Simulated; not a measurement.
Two G0W0 runs on ZrTiO4 (P2_12_12).

Symmetry: P2_12_12, No. 18, orthorhombic system. The conventional cell has a = 4.743 Å, b = 5.104 Å, c = 5.651 Å, α = 90.00°, β = 90.00°, γ = 90.00°. Zr has 6 O at 2.03 to 2.21 Å nearest. Ti has 6 O at 1.90 to 2.06 Å nearest. O has 2 Ti at 1.90 to 2.02 Å and 1 Zr at 2.21 Å nearest. O has 2 Zr at 2.03 to 2.06 Å and 1 Ti at 2.06 Å nearest. Farther neighbours and most contacts between anions are not listed.

```
Zr Ti O
1.0
     4.74274    0.00000    0.00000
     0.00000    5.10380    0.00000
     0.00000    0.00000    5.65073
Zr Ti O
2 2 8
Direct
  0.00000 0.50000 0.42203
  0.50000 0.00000 0.57797
  0.00000 0.00000 0.07107
  0.50000 0.50000 0.92893
  0.73671 0.17689 0.87517
  0.76329 0.67689 0.12483
  0.23671 0.32311 0.12483
  0.26329 0.82311 0.87517
  0.28320 0.33981 0.64871
  0.21680 0.83981 0.35129
  0.78320 0.16019 0.35129
  0.71680 0.66019 0.64871
```

The cell and positions are those that the Materials Project relaxed with its own functionals (PBE, PBE+U or r2SCAN), kept fixed.

The first (start LDA, 4×4×4 mesh, 750 empty bands, screening to 180 eV, PAW set soft_1 files; 1 × NVIDIA H100 80GB HBM3 (shared by 6 runs) with 3 threads of AMD EPYC 7R13 (Zen 3), shared host) gave, on its mesh: starting gap 2.67 eV, G0W0 gap 4.43 eV, RPA ε∞ (mean) 6.15, 2.8 min.

Question: The second changes empty bands from 750 to 123 and screening cutoff (eV) from 180.0 to 54. What does it give?

It gave: starting gap 2.67 eV, G0W0 gap 4.61 eV, RPA ε∞ (mean) 6.27, 30 s. The G0W0 gap moves by +0.19 eV, +0.00 eV from the start and +0.19 eV from the correction. Σc changes by +0.48 eV at the valence top and +0.67 eV at the conduction bottom, and Σx − Vxc between them by +0.00 eV.

Limits: not at the basis limit; no spin-orbit coupling.

[Paths, hosts, dates, memory and timing lines, banners, echoed tables and standing remarks are left out of the program output.]

[Logs are printed without paths, hosts, clocks, repeated set-up lines and the standing remarks that a program may print on its own settings, such as how far it seeks lower states.]

[Runs of the session that timed out or met a known fault of the program may be left out.]

[Cells called generated may have been cut or substituted from an entry of the Crystallography Open Database or the Materials Project.]

[Hosts, paths, dates, database ids (printed as entryN), source tags and the programs' standing remarks are cut or masked in the printed files.]
